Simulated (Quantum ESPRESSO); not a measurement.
# KFeF3: which magnetic order is lowest, part 2 of 2

Aim: find out which collinear order of KFeF3 costs least.

Quantum ESPRESSO 7.5; PBEsol; plane waves with GBRV 1.5 PBEsol potentials, no spin-orbit coupling.

So far, absolute magnetization (μB): step 2 (start 1: ferro +) 4.02.

## 4. Start 3: antiferro q=(0,1/2,1/2) +−

The cell is doubled to 10 atoms to hold this order.

pw.in reads:

```
&CONTROL
  calculation = 'scf'
  prefix = 'pwscf'
  outdir = './tmp'
  pseudo_dir = './pseudo'
  disk_io = 'nowf'
/
&SYSTEM
  ibrav = 0
  celldm(1) = 8
  nat = 10
  ntyp = 4
  ecutwfc = 40
  ecutrho = 280
  nbnd = 60
  occupations = 'smearing'
  smearing = 'fd'
  degauss = 0.00367493
  nspin = 2
  starting_magnetization(1) = 0
  starting_magnetization(2) = 0.25
  starting_magnetization(3) = -0.25
  starting_magnetization(4) = 0
/
&ELECTRONS
  conv_thr = 2d-08
  electron_maxstep = 150
  mixing_beta = 0.3
/
ATOMIC_SPECIES
K      39.0983 k_pbesol_v1.4.uspp.F.UPF
Fe1    55.8450 fe_pbesol_v1.5.uspp.F.UPF
Fe2    55.8450 fe_pbesol_v1.5.uspp.F.UPF
F      18.9984 f_pbesol_v1.4.uspp.F.UPF
CELL_PARAMETERS alat
   0.9731617110292    0.0000000000000    0.0000000000000
   0.0000000000000    1.9463234220583    0.0000000000000
   0.0000000000000    0.9731617110292    0.9731617110292
ATOMIC_POSITIONS crystal
K       0.5000000000    0.0000000000    0.5000000000
K       0.5000000000    0.5000000000    0.5000000000
Fe1     0.0000000000    0.0000000000    0.0000000000
Fe2     0.0000000000    0.5000000000    0.0000000000
F       0.5000000000    0.0000000000    0.0000000000
F       0.5000000000    0.5000000000    0.0000000000
F       0.0000000000    0.2500000000    0.0000000000
F       0.0000000000    0.7500000000    0.0000000000
F       0.0000000000    0.7500000000    0.5000000000
F       0.0000000000    0.2500000000    0.5000000000
K_POINTS automatic
6 3 6 0 0 0
```

Launch:

```sh
OMP_NUM_THREADS=1 mpirun -n 4 pw.x -nk 4 -in pw.in > pw.out
```

Log:

```text
     [... lines left out ...]
Program PWSCF v.7.5 starts
     [... lines left out ...]
     number of atoms/cell      =           10
     [... lines left out ...]
     number of electrons       =        92.00
     number of Kohn-Sham states=           60
     kinetic-energy cutoff     =      40.0000  Ry
     charge density cutoff     =     280.0000  Ry
     scf convergence threshold =      2.0E-08
     [... lines left out ...]
     16 Sym. Ops., with inversion, found
     [... lines left out ...]
     number of k points=    24  Fermi-Dirac smearing, width (Ry)=  0.0037
     [... lines left out ...]
     iteration # 17     ecut=    40.00 Ry     beta= 0.30
     [... lines left out ...]
     Magnetic moment per site  (integrated on atomic sphere of radius R)
     atom   1 (R=0.284)  charge=  7.6776  magn=  0.0000
     atom   2 (R=0.284)  charge=  7.6776  magn= -0.0000
     atom   3 (R=0.201)  charge= 13.3466  magn=  3.3515
     atom   4 (R=0.201)  charge= 13.3467  magn= -3.3514
     atom   5 (R=0.201)  charge=  6.6007  magn=  0.0864
     atom   6 (R=0.201)  charge=  6.6007  magn= -0.0864
     atom   7 (R=0.201)  charge=  6.6049  magn= -0.0000
     atom   8 (R=0.201)  charge=  6.6049  magn= -0.0000
     atom   9 (R=0.201)  charge=  6.6050  magn= -0.0000
     atom  10 (R=0.201)  charge=  6.6050  magn= -0.0000
     [... lines left out ...]
     the Fermi energy is     8.1402 ev
!    total energy              =    -906.03538387 Ry
     estimated scf accuracy    <       0.00000001 Ry
     smearing contrib. (-TS)   =      -0.00575073 Ry
     [... lines left out ...]
     total magnetization       =     0.00 Bohr mag/cell
     absolute magnetization    =     7.62 Bohr mag/cell
     convergence has been achieved in  17 iterations
```

The job ended after 83 s (4 MPI ranks of AMD EPYC 9R14 (Zen 4), shared host; peak memory 0.86 GiB).

Spin moment in the atom's sphere by atom:

```csv
atom,spin moment in the atom's sphere (μB)
K1,0.00
K2,0.00
Fe3,3.35
Fe4,-3.35
F5,0.09
F6,-0.09
F7,0.00
F8,0.00
F9,0.00
F10,0.00
```

Read from the output:

| Property | Result |
| --- | --- |
| smearing term TS | 0.07824 eV |
| magnetization | 0 μB |
| absolute magnetization | 7.621 μB |
| final state | antiferromagnetic |

## 5. Run 4, typed as no spin polarisation

pw.in reads:

```
&CONTROL
  calculation = 'scf'
  prefix = 'pwscf'
  outdir = './tmp'
  pseudo_dir = './pseudo'
  disk_io = 'nowf'
/
&SYSTEM
  ibrav = 0
  celldm(1) = 8
  nat = 5
  ntyp = 3
  ecutwfc = 40
  ecutrho = 280
  nbnd = 32
  occupations = 'smearing'
  smearing = 'fd'
  degauss = 0.00367493
/
&ELECTRONS
  conv_thr = 1d-08
  electron_maxstep = 150
  mixing_beta = 0.3
/
ATOMIC_SPECIES
K      39.0983 k_pbesol_v1.4.uspp.F.UPF
Fe     55.8450 fe_pbesol_v1.5.uspp.F.UPF
F      18.9984 f_pbesol_v1.4.uspp.F.UPF
CELL_PARAMETERS alat
   0.9731617110292    0.0000000000000    0.0000000000000
   0.0000000000000    0.9731617110292    0.0000000000000
   0.0000000000000    0.0000000000000    0.9731617110292
ATOMIC_POSITIONS crystal
K       0.5000000000    0.5000000000    0.5000000000
Fe      0.0000000000    0.0000000000    0.0000000000
F       0.5000000000    0.0000000000    0.0000000000
F       0.0000000000    0.5000000000    0.0000000000
F       0.0000000000    0.0000000000    0.5000000000
K_POINTS automatic
6 6 6 0 0 0
```

Log:

```text
     [... lines left out ...]
Program PWSCF v.7.5 starts
     [... lines left out ...]
     number of atoms/cell      =            5
     [... lines left out ...]
     number of electrons       =        46.00
     number of Kohn-Sham states=           32
     kinetic-energy cutoff     =      40.0000  Ry
     charge density cutoff     =     280.0000  Ry
     scf convergence threshold =      1.0E-08
     [... lines left out ...]
     48 Sym. Ops., with inversion, found
     [... lines left out ...]
     number of k points=    20  Fermi-Dirac smearing, width (Ry)=  0.0037
     [... lines left out ...]
     iteration # 11     ecut=    40.00 Ry     beta= 0.30
     [... lines left out ...]
     the Fermi energy is     6.9368 ev
!    total energy              =    -452.88656637 Ry
     estimated scf accuracy    <          1.7E-09 Ry
     smearing contrib. (-TS)   =      -0.00520528 Ry
     [... lines left out ...]
     convergence has been achieved in  11 iterations
```

It took 5.9 s on 4 MPI ranks; peak memory 0.41 GiB.

This step gave:

```
smearing term TS : 0.07082 eV
final state      : non-magnetic (no spin polarisation)
```

## 6. The states side by side

An order is kept where moments of 0.15 μB or more survive with the typed signs; meshes match where a doubled cell samples the same k points as the first cell.

Orders:

```csv
start,final state,typed order kept,energy over the lowest (meV a seeded atom),largest site moment (μB),net moment (μB a cell of the first run),mesh matched,CPU time (s)
ferro +,ferromagnetic,yes,0,3.412,4,yes,37.59
"antiferro q=(1/2,1/2,1/2) +-",antiferromagnetic,yes,37.71,3.322,0,yes,171.1
"antiferro q=(0,1/2,1/2) +-",antiferromagnetic,yes,1.38,3.351,0,yes,329.2
no spin polarisation,non-magnetic,-,1785,0,0,yes,22.63
```

## 7. Energy mapping

E = −Σ J e·e over ordered pairs of unit vectors, so each pair counts twice. As many shells are taken as there are differences of energy, so the couplings are solved for and no residual tests the model; further shells are folded in, and shells whose pairs keep their relative signs in all orders cancel and are not probed. Couplings from the energies:

```
 pair  distance (Å)  neighbours an atom  J (meV)
Fe-Fe          4.12                   6    3.143
Fe-Fe         5.826                  12   -1.485
```

## 8. Outcome

- lowest state found: ferromagnetic (from ferro +)
- largest site moment: 3.41 μB
- next state with moments: antiferromagnetic, 1.38 meV a seeded atom higher
- state without moments: 1785 meV a seeded atom higher
- J of the weightiest shell (Fe-Fe, 4.12 Å; E = −Σ J e·e, ordered pairs): 3.14 meV

What this shows: The two lowest states lie so close that the mesh, the smearing, the functional or spin–orbit coupling could swap them. Forming the moments gains more than four times the spread of the orders, as local moments do. The smearing terms TS of the orders run from 34 to 94 meV a seeded atom, so the differences would change at a smaller width: an order with a larger TS is lowered more by the smearing. The largest moment changes by 2.6 % between the kept orders, as for well localised moments. Only these 4 starts were compared; other wavevectors, canted and longer-period orders were not. No Hubbard term acts here. In such compounds local and semilocal functionals without one often delocalise the d electrons, and can shrink or lose moments and miss the size, sign and order of the couplings. The smearing term is large for its width, so states at the Fermi level are partly filled: at this level the cell is a metal or has a gap of a few widths at most.

[Logs and program files are shortened in this print: banners, set-up blocks, solver, clock and traceback lines can be left out without a mark of their own.]

[Logs are printed without paths, hosts, clocks, repeated set-up lines and the standing remarks that a program may print on its own settings, such as how far it seeks lower states.]

[Hosts, paths, dates, database ids (printed as entryN), source tags and the programs' standing remarks are cut or masked in the printed files.]

[Where a cell is said to come from a database of computed structures, the database is the Materials Project.]
